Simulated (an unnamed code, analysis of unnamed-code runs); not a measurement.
# monolayer BiS2 with P_S

We look for the structure, spin, formation energy and gap states of neutral P_S in monolayer BiS2. Model: a cell of 36 host atoms with 1 S taken out and 1 P put in.

Calculated with the unnamed code; plane-wave PAW DFT, PBE, LDA and PBEsol; supercells relaxed in a periodic cell with vacuum, the primitive cell and the final single points with the Coulomb interaction cut along the normal.

## (1) Set-up

The cell holds 36 atoms: 12 Bi, 23 S and 1 P. Cell: a = 15.709 Å, b = 12.317 Å, c = 33.000 Å, α = 90.0°, β = 90.0°, γ = 105.2°. It derives from BiS2 (BiS2 monolayer (from C2/m)), repeated 2×3×1. Vacuum lies along c. Nearest the centre at fractional (0.594, 0.531, 0.453): P29 at 0.00 Å, Bi26 at 2.57 Å, Bi7 at 2.83 Å, Bi1 at 2.83 Å, S33 at 3.74 Å, S27 at 3.74 Å, S34 at 3.82 Å, S28 at 3.82 Å.

As a file:

```xyz
36
Lattice="15.7068 -0.2345 0.0000 -3.0413 11.9354 0.0000 0.0000 0.0000 33.0000" Properties=species:S:1:pos:R:3
Bi    6.6724    3.8186   16.0421
Bi    2.4102    2.7326   16.9579
S     1.3709    0.3493   18.0656
S     4.4223    1.1268   15.6643
S     0.8720    2.3406   14.9344
S     5.6741    1.4458   17.3357
Bi    5.6586    7.7971   16.0421
Bi    1.3965    6.7110   16.9579
S     0.3572    4.3278   18.0656
S     3.4085    5.1053   15.6643
S    -0.1417    6.3191   14.9344
S     4.6603    5.4243   17.3357
Bi    4.6449   11.7756   16.0421
Bi    0.3827   10.6895   16.9579
S    -0.6566    8.3063   18.0656
S     2.3948    9.0838   15.6643
S    -1.1555   10.2976   14.9344
S     3.6466    9.4028   17.3357
Bi   14.5258    3.7013   16.0421
Bi   10.2636    2.6153   16.9579
S     9.2243    0.2321   18.0656
S    12.2757    1.0096   15.6643
S     8.7254    2.2233   14.9344
S    13.5275    1.3285   17.3357
Bi   13.5120    7.6798   16.0421
Bi    9.2499    6.5938   16.9579
S     8.2106    4.2105   18.0656
S    11.2619    4.9881   15.6643
P     7.7117    6.2018   14.9344
S    12.5137    5.3070   17.3357
Bi   12.4982   11.6583   16.0421
Bi    8.2361   10.5722   16.9579
S     7.1968    8.1890   18.0656
S    10.2482    8.9665   15.6643
S     6.6979   10.1803   14.9344
S    11.4999    9.2855   17.3357
```

The cell's shortest repeat is 12.3 Å.

## (2) The perfect sheet

One layer is cut from the bulk crystal and relaxed, atoms and in-plane cell, with the Coulomb interaction cut along the normal so that the layer doesn't feel its images.

The input, cell/input.yaml:

```yaml
crystal:
  lattice:
    - [8.189073, 0.0, 0.0]
    - [-0.998575, 3.918884, 0.0]
    - [0.0, 0.0, 26.889766]
  atoms:
    - { symbol: Bi, position: [1.0, 1.0, 0.4658301] }
    - { symbol: Bi, position: [0.3743073, 0.6871536, 0.5341699] }
    - { symbol: S, position: [0.1408434, 0.0704217, 0.5537336] }
    - { symbol: S, position: [0.5709513, 0.2854757, 0.4824819] }
    - { symbol: S, position: [0.2334639, 0.6167319, 0.4462664] }
    - { symbol: S, position: [0.8033559, 0.401678, 0.5175181] }
  periodic: [true, true, false]
basis:
  ecutwfc: 420
  xc_grid: 2
hamiltonian:
  xc: pbe
  pseudopotentials: { kind: paw, paw: { folder: soft_1 } }
kpoints:
  mp_grid: { grid: [9, 9, 1] }
scf:
  occupations: { method: fermi_dirac, width: 0.02 }
  max_iter: 100
relax:
  f_tol: 0.005
  max_steps: 60
  cell: {}
output:
  forces: true
checkpoint:
  write: "../cell.run"
  compress: false
  write_wavefunctions: false
  write_every: 100000
```

Command:

```bash
$ dft run input.yaml --threads 32 --pin off --max-ram 84787MiB --backend cuda --events-out ev --progress --plain --runs-dir out --max-vram 78GiB
```

Numbers of over 12 decimals in the logs are rounded to 6 here.

Output:

```text
Warning: crystal.periodic: the lattice vector that does not repeat stood 0.000° off the slab's normal, 26.890 Å along it as the deck builds it. The run solves the slab on a vector along the normal, 29 [...]
crystal.periodic: the lattice vector that does not repeat stood 0.000° off the slab's normal, 26.890 Å along it as the deck builds it. The run solves the slab on a vector along the normal, 29.580 Å lo [...]
Engine: dft, aarch64-unknown-linux-gnu
[...]
Pseudopotential: Bi, paw, valence charge 15, recommended cutoff 420 eV (normal), soft_1/Bi.paw
Pseudopotential: S, paw, valence charge 6, recommended cutoff 420 eV (normal), soft_1/S.paw
Functional definition: PBE
[...]
Crystal: 6 atoms, lattice volume = 949.267 Å³
Basis set: ecut = 420 eV, 18611 PW (Γ), exchange–correlation on 120×60×400 points (8 copies of the dense FFT grid, shifted against one another)
Bands: 33, of which v1, the nominal top of the filled ones, is band 27 counted from 1 (26 counted from 0)
[...]
Space group: C2/m (ITA 12), of the structure as read, at distance tolerance 9.8e-5 Å
k-points: 25 of 81
[...]
basis re-selected at this cell: Δ(F+E_penalty+E_count) = +3.317e-4 eV, ΔP = -0.001 N/m vs the last step (what re-selecting the basis moved, of the pressure what is left beyond the Pulay correction tha [...]
SCF converged after 7 iterations
Free energy (F): -28408.149533 eV
[...]
Fermi energy:    -4.979334 eV
--- Per-component energies (eV) ---
[...]
--- Forces (eV/Å), atoms counted from 1 ---
[...]
--- 2D stress c σ (N/m, compression-positive) ---
[...]
P = ½ c Tr σ = 0.0004 N/m
--- Band table (eV; the first three rows and the last of 25) ---
[...]
--- Relaxed structure (10 steps of the walk, 10 accepted, 1 SCFs on fresh bases) ---
[...]
```

Wall time 11 s (1 × NVIDIA GB200 with 32 threads of Arm Neoverse V2, shared host); peak memory 1.3 GiB.

The in-plane vectors went from 8.189 and 4.044 Å, as in the bulk, to 7.854 and 4.106 Å; the layer is 3.13 Å thick between its outer atoms.

## (3) Does the sheet stay flat and symmetric?

The defect-free supercell is relaxed from atoms displaced by 0.08 Å at random. A buckling or a charge-density wave of the sheet itself would otherwise be counted to the defect.

The input, pristine.relax/input.yaml:

```yaml
crystal:
  lattice:
    - [15.706790891, -0.2345360396, 0.0]
    - [-3.0412834907, 11.9354465051, 0.0]
    - [0.0, 0.0, 15.0]
  atoms:
    - { symbol: Bi, position: [0.4886165296, 0.3295388432, 0.4694751881] }
    - { symbol: Bi, position: [0.1985371037, 0.2328457012, 0.5305248119] }
    - { symbol: S, position: [0.0933059574, 0.0311019858, 0.6043710161] }
    - { symbol: S, position: [0.3009789143, 0.1003263048, 0.4442896421] }
[... 26 atom lines left out ...]
    - { symbol: Bi, position: [0.9886165296, 0.9962055099, 0.4694751881] }
    - { symbol: Bi, position: [0.6985371037, 0.8995123679, 0.5305248119] }
    - { symbol: S, position: [0.5933059574, 0.6977686525, 0.6043710161] }
    - { symbol: S, position: [0.8009789143, 0.7669929714, 0.4442896421] }
    - { symbol: S, position: [0.5938476759, 0.864615892, 0.3956289839] }
    - { symbol: S, position: [0.886174719, 0.795391573, 0.5557103579] }
basis:
  ecutwfc: 420
  xc_grid: 2
hamiltonian:
  xc: pbe
  pseudopotentials: { kind: paw, paw: { folder: soft_1 } }
kpoints:
  mp_grid: { grid: [2, 1, 1] }
scf:
  occupations: { method: fermi_dirac, width: 0.01 }
  max_iter: 100
output:
  forces: true
relax:
  f_tol: 0.015
  max_steps: 100
  random_displacement: { amplitude: 0.08, seed: 9959 }
```

Output:

```text
[...]
Crystal: 36 atoms, lattice volume = 2801.314 Å³
Basis set: ecut = 420 eV, 54759 PW (Γ), exchange–correlation on 216×180×216 points (8 copies of the dense FFT grid, shifted against one another)
Bands: 198, of which v1, the nominal top of the filled ones, is band 162 counted from 1 (161 counted from 0)
[...]
k-points: 2
[...]
SCF iter   2: F=—  HF=-170448.195333 eV  |F-HF|=—  |Δ(HF+E_count)|=   4.46e-1  Δρ=3.94e-3  dr2=9.35e-1  ethr=9.73e-4  ⟨swp⟩=3.0  Hψ=489  notcnv=0  defer=56
[...]
SCF iter   8: F=-170448.058683 eV  HF=-170448.058685 eV  |F-HF|=1.80e-6  |Δ(HF+E_count)|=   2.50e-5  Δρ=1.74e-5  dr2=1.36e-5  ethr=2.05e-8  ⟨swp⟩=4.0  Hψ=1213  notcnv=0
SCF 2 converged in 8 iterations: F = -170448.058683 eV  dr2 = 1.36e-5
[...]
SCF 5 converged in 8 iterations: F = -170448.789548 eV  dr2 = 2.01e-8
relax step   5: F+E_penalty+E_count = -170448.78954801 eV  Δ(F+E_penalty+E_count) = -2.101e-3 eV  max|allowed force component| = 4.374e-3 eV/Å  Δτ_max = 0.0229 Å  (8 SCF iters, accepted)
SCF converged after 8 iterations
[...]
--- Relaxed structure (5 steps of the walk, 5 accepted, 0 SCFs on fresh bases) ---
[...]
```

Elapsed: 4.4 s, on 1 × NVIDIA GB200 with 32 threads; peak memory 1.3 GiB.

At a 2×1×1 Γ-centred mesh the symmetric supercell lies within 4 meV an atom of the primitive cell's dense mesh.

It ends 0.002 eV below the symmetric cell, so the symmetric sheet is kept as the host.

## (4) Band edges against the vacuum level

With the interaction cut along the normal, the potential far from the sheet is the zero of energy, so band edges and defect states of different cells share one scale, as long as a cell has no dipole along the normal.

The input, host/input.yaml:

```yaml
crystal:
  lattice:
    - [7.8533954455, -0.1172680198, 0.0]
    - [-1.0137611636, 3.9784821684, 0.0]
    - [0.0, 0.0, 33.0]
  atoms:
    - { symbol: Bi, position: [0.9772330593, 0.9886165296, 0.4861250855] }
    - { symbol: Bi, position: [0.3970742074, 0.6985371037, 0.5138749145] }
    - { symbol: S, position: [0.1866119149, 0.0933059574, 0.5474413709] }
    - { symbol: S, position: [0.6019578287, 0.3009789143, 0.47467711] }
    - { symbol: S, position: [0.1876953518, 0.5938476759, 0.4525586291] }
    - { symbol: S, position: [0.772349438, 0.386174719, 0.52532289] }
  periodic: [true, true, false]
basis:
  ecutwfc: 420
  xc_grid: 2
hamiltonian:
  xc: pbe
  pseudopotentials: { kind: paw, paw: { folder: soft_1 } }
kpoints:
  mp_grid: { grid: [4, 3, 1] }
  band_path: { path: [VBM, CBM], npoints: 1 }
scf:
  occupations: { method: fixed }
  max_iter: 100
output:
  forces: true
  eigenvalues: true
  write_potential: true
  volumetric_format: npy
```

Output:

```text
Warning: crystal.symmetry: narrowed to the stabiliser of the k-point mesh — unitary ops 4 → 2; excluded 2 operations that carry a point of the 4×3×1 mesh (shift [0, 0, 0]) off the mesh (the run sample [...]
[...]
Crystal: 6 atoms, lattice volume = 1027.148 Å³
Basis set: ecut = 420 eV, 20069 PW (Γ), exchange–correlation on 108×60×450 points (8 copies of the dense FFT grid, shifted against one another)
Bands: 33, of which v1, the nominal top of the filled ones, is band 27 counted from 1 (26 counted from 0)
[...]
k-points: 7 of 12
[...]
SCF iter   2: F=—  HF=-28408.295540 eV  |F-HF|=—  |Δ(HF+E_count)|=    1.39e0  Δρ=7.68e-3  dr2=9.12e-1  ethr=3.10e-3  ⟨swp⟩=5.0  Hψ=673  notcnv=0  defer=21
[...]
SCF iter   8: F=—  HF=-28408.131194 eV  |F-HF|=—  |Δ(HF+E_count)|=   1.33e-6  Δρ=7.49e-6  dr2=4.34e-7  ethr=3.21e-8  ⟨swp⟩=3.3  Hψ=520  notcnv=0  defer=28
SCF iter   9: F=-28408.131195 eV  HF=-28408.131195 eV  |F-HF|=2.72e-8  |Δ(HF+E_count)|=   5.69e-7  Δρ=1.82e-6  dr2=2.65e-8  ethr=1.85e-10  ⟨swp⟩=33.6  Hψ=3153  notcnv=0
SCF 1 converged in 9 iterations: F = -28408.131195 eV  dr2 = 2.65e-8
[...]
SCF converged after 9 iterations
Free energy (F): -28408.131195 eV
[...]
Fermi energy:    -5.721109 eV
[...]
--- Forces (eV/Å), atoms counted from 1 ---
[...]
--- Band table (eV; the first three rows and the last of 7) ---
[...]
```

Run time: 3.2 s. Hardware: 1 × NVIDIA GB200 with 32 threads; peak memory 1.7 GiB; 16 s of CPU time.

No search for the edges ended, so they are those of this mesh alone, and the true gap can be smaller. The valence top lies 5.72 eV and the conduction bottom 4.23 eV below the vacuum level: a gap of 1.49 eV.

(Part 1 of 3 ends here.)

[Logs are printed without paths, hosts, clocks, repeated set-up lines and the standing remarks that a program may print on its own settings, such as how far it seeks lower states.]

[Hosts, paths, dates, database ids (printed as entryN), source tags and the programs' standing remarks are cut or masked in the printed files.]

[Maps of the electrostatic potential energy from the unnamed code leave out the sawtooth potential of an applied field or a dipole correction, so their vacuum need not be flat.]
